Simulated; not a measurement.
# Angle-resolved view of the (100) face of bcc Ba (6-atom slab), part 2 of 3

How far below the vacuum do the levels of the (100) face of bcc Ba (6-atom slab) lie, and where along the normal do they sit? Spin–orbit coupling is left out of the bands unless a step names it.

DFT, PBEsol, plane-wave PAW, default files, scalar-relativistic.

So far, work function, upper face (eV): step 2 (relaxation) 2.40.

## (3) Layer-resolved bands, DOS and potential (continued)

A(k,E), middle over k along the path and E. Zero: Fermi level.

Ten even steps from '_' (0.00 eV⁻¹) to '@' (3.98 eV⁻¹), each cell a mean:
```
______........::--++**++==++****++==----------::::..________
..______........::==++%%@@%%**++======--------::....______..
::::::::::::--==++**++======++++================----::::::::
@@@@@@%%######**++--::::::::::--++**##########**##%%@@@@@@@@
%%%%%%%%%%%%**==--::::......::::::::::--====++********##%%%%
::::--====++++++==--::::::::::------::..........::--==--::::
::::::----::::::--====++++++====--------::::--==++==----::::
::::::::..........................::::--++**++==--::::::::::
________............................::::..__________________
____________......______________......______________________
________________..................__________________________
______________________......________________________________
____________________________________________________________
____________________________________________________________
____________________________________________________________
____________________________________________________________
____________________________________________________________
____________________________________________________________
____________________________________________________________
____________________________________________________________
____________________________________________________________
____________________________________________________________
```
Columns: k along the path (Å⁻¹) from 0 to 2.14; rows upwards: E (eV) from -7.7 to 2.55.

Peaks of A(k,E) at the labelled points: for each region the eleven nearest the zero at most, each over 6 % of that point's highest, and the highest may be left out; weight and spread sum the levels within three half widths or 0.3 eV, so near peaks share levels. Peaks of the spectral function, the first 40 of 60 rows:

| point | weight on | E (eV) | A (1/eV) | weight near the peak | rms spread of levels (eV) |
| --- | --- | --- | --- | --- | --- |
| M | total | -0.72 | 4.974 | 2 | 0 |
| M | total | -0.24 | 5.513 | 2 | 0 |
| M | total | 0.44 | 12.98 | 10 | 0.178 |
| M | total | 0.78 | 11.73 | 12 | 0.242 |
| M | total | 1.64 | 9.408 | 4 | 0.017 |
| M | total | 2.32 | 5.058 | 2 | 0 |
| M | top | -0.72 | 1.419 | 0.53 | 0 |
| M | top | -0.24 | 2.354 | 0.921 | 0 |
| M | top | 0.46 | 4.6 | 3.181 | 0.162 |
| M | top | 1.64 | 4.292 | 1.89 | 0.017 |
| M | top | 2.32 | 2.294 | 0.93 | 0 |
| M | middle | -0.72 | 2.133 | 0.938 | 0 |
| M | middle | -0.22 | 0.802 | 0.158 | 0 |
| M | middle | 0.42 | 3.905 | 3.632 | 0.195 |
| M | middle | 0.8 | 5.199 | 4.66 | 0.25 |
| M | middle | 1.62 | 0.775 | 0.197 | 0.016 |
| M | middle | 2.32 | 0.377 | 0.098 | 0 |
| Γ | total | -2.58 | 2.46 | 1 | 0 |
| Γ | total | -2.12 | 2.557 | 1 | 0 |
| Γ | total | -1.42 | 2.612 | 1 | 0 |
| Γ | total | -0.28 | 6.691 | 5 | 0.177 |
| Γ | total | 0.36 | 3.435 | 2 | 0.205 |
| Γ | total | 0.8 | 5.877 | 3 | 0.095 |
| Γ | total | 1.7 | 12.81 | 11 | 0.168 |
| Γ | total | 1.98 | 14.34 | 12 | 0.206 |
| Γ | total | 2.62 | 6.84 | 4 | 0.141 |
| Γ | top | -2.58 | 0.708 | 0.268 | 0 |
| Γ | top | -2.12 | 1.086 | 0.449 | 0 |
| Γ | top | -1.42 | 0.887 | 0.336 | 0 |
| Γ | top | -0.26 | 2.333 | 1.663 | 0.193 |
| Γ | top | 0.36 | 1.192 | 0.773 | 0.203 |
| Γ | top | 0.8 | 2.399 | 1.218 | 0.091 |
| Γ | top | 1.68 | 4.544 | 3.765 | 0.174 |
| Γ | top | 1.98 | 4.604 | 3.838 | 0.184 |
| Γ | top | 2.62 | 2.159 | 1.061 | 0.1 |
| Γ | middle | -2.58 | 1.041 | 0.463 | 0 |
| Γ | middle | -2.14 | 0.383 | 0.101 | 0 |
| Γ | middle | -1.42 | 0.829 | 0.326 | 0 |
| Γ | middle | -0.4 | 2.494 | 1.667 | 0.138 |
| Γ | middle | 0.34 | 0.999 | 0.354 | 0.074 |

The DOS has structure finer than the step of the table below, so its rows give means over 1 eV, whole bins alone (the curve runs from -30.0 to 2.33 eV). Peaks (eV: height): total -28.7: 28.1, -14.6: 40.9, -13.8: 48.8, 0.8: 21.5; Ba 5d* 0.8: 20.4, 1.4: 18.7; Ba 6s -0.7: 7.28; Ba 6p -1.2: 0.117, -0.7: 0.156; Ba 5p -14.6: 40.6, -13.8: 48.5.

* holds the states left over by the projection beside any projected weight of its own. Table of DOS by E, zero at the Fermi level; means over each step; values in states/eV/cell:

| E (eV) | total | Ba 5d* | Ba 6s | Ba 6p | Ba 5p | Ba 5s |
| --- | --- | --- | --- | --- | --- | --- |
| -29 | 9.87 | 0 | 0.126 | 0 | 8.3e-4 | 9.74 |
| -28 | 0.872 | 0 | 0.0130 | 0 | 7.1e-5 | 0.859 |
| -27 | 0 | 0 | 0 | 0 | 0 | 0 |
| -26 | 0 | 0 | 0 | 0 | 0 | 0 |
| -25 | 0 | 0 | 0 | 0 | 0 | 0 |
| -24 | 0 | 0 | 0 | 0 | 0 | 0 |
| -23 | 0 | 0 | 0 | 0 | 0 | 0 |
| -22 | 0 | 0 | 0 | 0 | 0 | 0 |
| -21 | 0 | 0 | 0 | 0 | 0 | 0 |
| -20 | 0 | 0 | 0 | 0 | 0 | 0 |
| -19 | 0 | 0 | 0 | 0 | 0 | 0 |
| -18 | 0 | 0 | 0 | 0 | 0 | 0 |
| -17 | 0 | 0 | 0 | 0 | 0 | 0 |
| -16 | 0 | 0 | 0 | 0 | 0 | 0 |
| -15 | 8.72 | 0 | 0.0435 | 0 | 8.67 | 0 |
| -14 | 26.5 | 0 | 0.180 | 0 | 26.3 | 0 |
| -13 | 0.763 | 0 | 0.00165 | 0 | 0.761 | 0 |
| -12 | 0 | 0 | 0 | 0 | 0 | 0 |
| -11 | 0 | 0 | 0 | 0 | 0 | 0 |
| -10 | 0 | 0 | 0 | 0 | 0 | 0 |
| -9 | 0 | 0 | 0 | 0 | 0 | 0 |
| -8 | 0 | 0 | 0 | 0 | 0 | 0 |
| -7 | 0 | 0 | 0 | 0 | 0 | 0 |
| -6 | 0 | 0 | 0 | 0 | 0 | 0 |
| -5 | 0 | 0 | 0 | 0 | 0 | 0 |
| -4 | 0 | 0 | 0 | 0 | 0 | 0 |
| -3 | 0.0734 | 2.6e-4 | 0.0725 | 6.8e-4 | 0 | 0 |
| -2 | 1.32 | 0.0176 | 1.27 | 0.0335 | 0 | 0 |
| -1 | 5.32 | 0.867 | 4.34 | 0.113 | 0 | 0 |
| 0 | 10.8 | 7.73 | 3.02 | 0.0455 | 0 | 0 |
| 1 | 17.8 | 17.1 | 0.717 | 0.0173 | 0 | 0 |

Sums over each group's atoms; a table of it gives point samples, which can step over narrow peaks. Table of DOS of the group by E, zero at the Fermi level; 7 of 20 lines; values in states/eV:

```csv
E (eV),other layers: Ba 6s,layer 1: Ba 6s,layer 2: Ba 6s,layer 3: Ba 6s,middle: Ba 6s,other layers: Ba 6p,layer 3: Ba 6p
-29,0.00667,0.00200,0.00467,0.00592,0.00592,0,0
-28,0,0,0,2.2e-6,2.2e-6,0,0
-27,0,0,0,0,0,0,0
-26,0,0,0,0,0,0,0
-25,0,0,0,0,0,0,0
-24,0,0,0,0,0,0,0
-23,0,0,0,0,0,0,0
-22,0,0,0,0,0,0,0
-21,0,0,0,0,0,0,0
-20,0,0,0,0,0,0,0
-19,0,0,0,0,0,0,0
-18,0,0,0,0,0,0,0
-17,0,0,0,0,0,0,0
-16,0,0,0,0,0,0,0
-15,0.00121,1.7e-4,0.00104,2.9e-4,2.9e-4,0,0
-14,0.0754,0.0293,0.0461,0.0837,0.0837,0,0
-13,0,0,0,0,0,0,0
-12,0,0,0,0,0,0,0
-11,0,0,0,0,0,0,0
-10,0,0,0,0,0,0,0
-9,0,0,0,0,0,0,0
-8,0,0,0,0,0,0,0
-7,0,0,0,0,0,0,0
-6,0,0,0,0,0,0,0
-5,0,0,0,0,0,0,0
-4,0,0,0,0,0,0,0
-3,3.7e-4,1.2e-4,2.5e-4,3.2e-4,3.2e-4,3.1e-6,1.7e-7
-2,0.523,0.223,0.300,0.235,0.235,0.0102,0.00923
-1,1.22,0.633,0.589,0.647,0.647,0.0329,0.0205
0,0.907,0.469,0.438,0.323,0.323,0.00805,0.00700
1,0.240,0.131,0.109,0.116,0.116,0.00516,0.00513
2,0.0932,0.0693,0.0239,0.0838,0.0838,0.00180,5.1e-4
```

Simulated valence spectra by photon energy, shown to 13 eV, since a deeper line would dwarf them at some energies; the 100 % can be that line's tail at the edge; this run's widths, added to any smearing of the DOS itself: Gaussian 0.3 eV, Lorentzian 0.05 eV. Intensity against binding energy, zero at the Fermi level; values in % of the maximum within 13 eV:

```csv
binding energy (eV),21.2 eV,40.8 eV,400 eV,1486.7 eV,9251.7 eV
-1.0,0.351,0.389,0.432,0.456,0.550
-0.5,1.20,1.24,1.28,1.30,1.33
0.0,55.6,54.9,52.2,51.8,40.8
0.5,62.8,65.5,75.3,76.6,99.8
1.0,12.7,15.8,27.6,29.3,60.9
1.5,2.40,4.41,11.9,13.0,33.4
2.0,0.832,2.15,7.12,7.85,21.5
2.5,0.285,0.761,2.59,2.90,7.91
3.0,0.0919,0.174,0.307,0.361,0.717
3.5,0.0606,0.131,0.196,0.243,0.412
4.0,0.0443,0.118,0.171,0.220,0.361
4.5,0.0339,0.113,0.163,0.216,0.347
5.0,0.0268,0.113,0.164,0.222,0.352
5.5,0.0217,0.118,0.170,0.234,0.370
6.0,0.0180,0.126,0.181,0.253,0.398
6.5,0.0152,0.137,0.197,0.279,0.436
7.0,0.0129,0.152,0.219,0.312,0.487
7.5,0.0112,0.172,0.247,0.355,0.552
8.0,0.00974,0.197,0.284,0.410,0.635
8.5,0.00857,0.231,0.332,0.482,0.744
9.0,0.00760,0.276,0.395,0.577,0.889
9.5,0.00679,0.336,0.482,0.707,1.08
10.0,0.00610,0.422,0.605,0.889,1.36
10.5,0.00551,0.547,0.785,1.16,1.77
11.0,0.00500,0.740,1.07,1.58,2.40
11.5,-,1.06,1.54,2.28,3.47
12.0,-,1.68,2.45,3.64,5.52
12.5,-,3.11,4.60,6.88,10.4
```

Maxima picked by a test of local sharpness, so broad peaks and shoulders can be missing; peaks within 0.45 eV of a curve's cut are left out. Valence peaks, by row:

```
photon energy (eV)  binding energy (eV)  height (% of the maximum within 13 eV)  main shell  its share (%)
              21.2                 0.25                                     100      Ba 5d*          98.89
              40.8                29.45                                   19.71       Ba 5s          99.31
              40.8                28.65                                   22.57       Ba 5s          98.57
              40.8                 14.6                                     850       Ba 5p          99.98
              40.8                 13.8                                   773.1       Ba 5p          99.97
              40.8                 0.25                                     100      Ba 5d*          94.31
               400                29.45                                   457.4       Ba 5s          99.92
               400                28.65                                   796.4       Ba 5s          99.85
               400                14.55                                   906.8       Ba 5p          99.93
               400                 13.8                                    1237       Ba 5p          99.91
               400                 0.25                                     100      Ba 5d*          77.16
              1487                29.45                                     495       Ba 5s          99.91
              1487                28.65                                   936.9       Ba 5s          99.85
              1487                14.55                                    1270       Ba 5p          99.95
              1487                 13.8                                    1876       Ba 5p          99.94
              1487                 0.25                                     100      Ba 5d*          74.79
              9252                29.45                                    1416       Ba 5s          99.92
              9252                28.65                                    2753       Ba 5s          99.86
              9252                14.55                                    1876       Ba 5p           99.9
              9252                 13.8                                    2844       Ba 5p          99.88
              9252                 0.55                                     100       Ba 6s          88.12
              9252                  0.4                                   99.66       Ba 6s          82.51
```

The planar mean, electrostatic potential oscillates, so the rows of the table below give means over windows of 2.38 Å about each position, cut where the curve ends. Its maxima inside the range that stand out by 2 % of the span (Å: eV): 9.5: -0.649, 11.9: -1.40, 14.3: -0.327, 16.6: -1.40, 19.0: -0.649. Its minima: 8.3: -5.30, 10.8: -4.77, 12.9: -4.92, 15.6: -4.92, 17.7: -4.77, 20.2: -5.30.

From the Fermi level. The planar mean, electrostatic potential by z; means over each step:

```csv
z (Å),"planar mean, electrostatic potential (eV)"
1.19,2.41
3.57,2.40
5.95,1.86
8.33,-3.12
10.71,-3.02
13.09,-3.04
15.47,-3.05
17.85,-3.01
20.23,-3.11
22.61,1.88
24.99,2.40
27.37,2.41
```

Sums over each group's atoms; left-over states aren't shared out by site. Site centres, by row:

```
       group  element  shell  occupied states  centre of occupied part (eV)  centre up to the window's top (eV)
     layer 1       Ba     5s            1.985                        -29.44                              -29.44
     layer 1       Ba     6s             1.42                         -1.35                             -0.9041
     layer 1       Ba     5p            5.975                        -14.57                              -14.57
     layer 1       Ba     6p          0.01858                       -0.9912                             -0.6727
     layer 2       Ba     5s            1.971                        -28.64                              -28.64
     layer 2       Ba     6s            1.421                        -1.901                              -1.525
     layer 2       Ba     5p            5.953                        -13.83                              -13.83
     layer 2       Ba     6p          0.03692                       -0.9812                              -0.735
     layer 3       Ba     5s             1.97                        -28.67                              -28.67
     layer 3       Ba     6s            1.422                         -1.91                              -1.515
     layer 3       Ba     5p            5.952                        -13.85                              -13.85
     layer 3       Ba     6p          0.03694                        -1.008                             -0.7441
      middle       Ba     5s             1.97                        -28.67                              -28.67
      middle       Ba     6s            1.422                         -1.91                              -1.515
      middle       Ba     5p            5.952                        -13.85                              -13.85
      middle       Ba     6p          0.03694                        -1.008                             -0.7441
other layers       Ba     5s            3.955                        -29.04                              -29.04
other layers       Ba     6s            2.841                        -1.625                              -1.204
other layers       Ba     5p            11.93                         -14.2                               -14.2
other layers       Ba     6p           0.0555                       -0.9846                             -0.7136
```

Window up to 2.3 eV. Shell moments, by row:

| element | shell | occupied states an atom | centre of occupied part (eV) | rms width of occupied part (eV) | centre up to the window's top (eV) | rms width up to the window's top (eV) |
| --- | --- | --- | --- | --- | --- | --- |
| Ba | 5s | 1.975 | -28.92 | 0.3843 | -28.92 | 0.3843 |
| Ba | 6s | 1.421 | -1.72 | 4.227 | -1.305 | 4.004 |
| Ba | 5p | 5.96 | -14.08 | 0.3951 | -14.08 | 0.3951 |
| Ba | 6p | 0.03081 | -0.994 | 0.5472 | -0.7258 | 0.8599 |
| Ba | 5d* | 0.5978 | -0.3552 | 0.284 | 0.9741 | 0.7207 |

Recipe: projected DOS times atomic cross section and asymmetry factor (linear light, 0° from the polarisation), occupied states only, Fermi edge at 300 K, a Lorentzian width of 0.05 eV growing by 0 eV per eV of binding energy, and a resolution of 0.3 eV. Each atom is damped by exp[−depth/(λ cos θ)], θ = 0° from the normal, λ from the universal curve. Curves are cut 10 eV under the photon energy, above any shell that the free atom's threshold puts out of reach, or at the lower edge of the window: 11.2 eV at 21.2 eV, 30 eV at 40.8 eV, 30 eV at 400 eV, 30 eV at 1486.7 eV and 30 eV at 9251.7 eV. A star in tables and legends marks shells that hold the states left over by the projection (6.0 % of the filled ones), a stand-in for orbitals that the files don't project on. Matrix elements of the solid and inelastic losses aren't modelled, nor non-dipole terms, which matter above 3 keV.

Share of each shell in the spectrum's area (%), by photon energy:

| shell | 21.2 eV | 40.8 eV | 400 eV | 1486.7 eV | 9251.7 eV |
| --- | --- | --- | --- | --- | --- |
| Ba 5s | 0.0 | 2.0 | 31.1 | 26.3 | 41.0 |
| Ba 6s | 2.4 | 1.0 | 2.1 | 1.7 | 2.7 |
| Ba 5p | 0.0 | 90.3 | 63.9 | 69.9 | 56.0 |
| Ba 5d* | 97.3 | 6.7 | 2.9 | 2.1 | 0.3 |

Regions along c: top from 16.6 to 24.2 Å, middle from 11.9 to 16.6 Å.

States with weight above 0.08 nearest the zero at M of the zone, within the window kept, -2.6 to 2.6 eV (levels that the program groups as degenerate share a row):

| E (eV) | weight, total | weight, top | weight, middle |
| --- | --- | --- | --- |
| -0.73 | 2.00 | 0.53 | 0.94 |
| -0.23 | 2.00 | 0.92 | 0.16 |
| 0.38 | 2.00 | 0.57 | 0.86 |
| 0.42 | 2.00 | 0.71 | 0.58 |
| 0.53 | 2.00 | 0.94 | 0.12 |
| 0.76 | 2.00 | 0.54 | 0.92 |
| 0.82 | 2.00 | 0.43 | 1.15 |
| 1.06 | 2.00 | 0.48 | 1.03 |
| 1.62 | 2.00 | 0.96 | 0.06 |
| 1.66 | 2.00 | 0.92 | 0.14 |

States with weight above 0.08 nearest the zero at Γ of the zone, within the window kept, -2.6 to 2.6 eV (levels that the program groups as degenerate share a row):

```
E (eV)  weight, total  weight, top  weight, middle
 -1.42           1.00         0.34            0.33
 -0.71           1.00         0.40            0.19
 -0.53           1.00         0.26            0.48
 -0.38           1.00         0.17            0.66
 -0.25           1.00         0.40            0.21
 -0.24           1.00         0.44            0.13
  0.35           1.00         0.33            0.34
  0.76           1.00         0.44            0.01
  0.82           1.00         0.44            0.04
  0.98           1.00         0.34            0.33
```

States with weight above 0.08 nearest the zero at X of the zone, within the window kept, -2.6 to 2.6 eV (levels that the program groups as degenerate share a row):

| E (eV) | weight, total | weight, top | weight, middle |
| --- | --- | --- | --- |
| -0.85 | 2.00 | 0.70 | 0.59 |
| -0.82 | 2.00 | 0.32 | 1.35 |
| -0.68 | 2.00 | 0.98 | 0.04 |
| 0.36 | 2.00 | 0.90 | 0.20 |
| 0.71 | 2.00 | 0.53 | 0.94 |
| 0.75 | 2.00 | 0.69 | 0.61 |
| 1.06 | 2.00 | 0.52 | 0.96 |
| 1.07 | 2.00 | 0.85 | 0.30 |
| 1.66 | 2.00 | 0.65 | 0.69 |
| 1.67 | 2.00 | 0.82 | 0.34 |

The largest force component on a free atom is 0.010 eV/Å, so the atoms are at rest for these settings too. At the Fermi level the DOS is 7.16 states/eV a cell.

The run (SCF, states at listed k-points, fields at the nuclei and DOS, PBEsol, Ba, 6 atoms, k-mesh 8×8×1, cutoff 420 eV) took 19 s on 4 threads of Intel Xeon 6975P-C (Granite Rapids), shared host.

(Part 2 of 3 ends here.)

[Logs are printed without paths, hosts, clocks, repeated set-up lines and the standing remarks that a program may print on its own settings, such as how far it seeks lower states.]

[Hosts, paths, dates, database ids (printed as entryN), source tags and the programs' standing remarks are cut or masked in the printed files.]

[Maps of the electrostatic potential energy from the program leave out the sawtooth potential of an applied field or a dipole correction, so their vacuum need not be flat; work functions include it.]
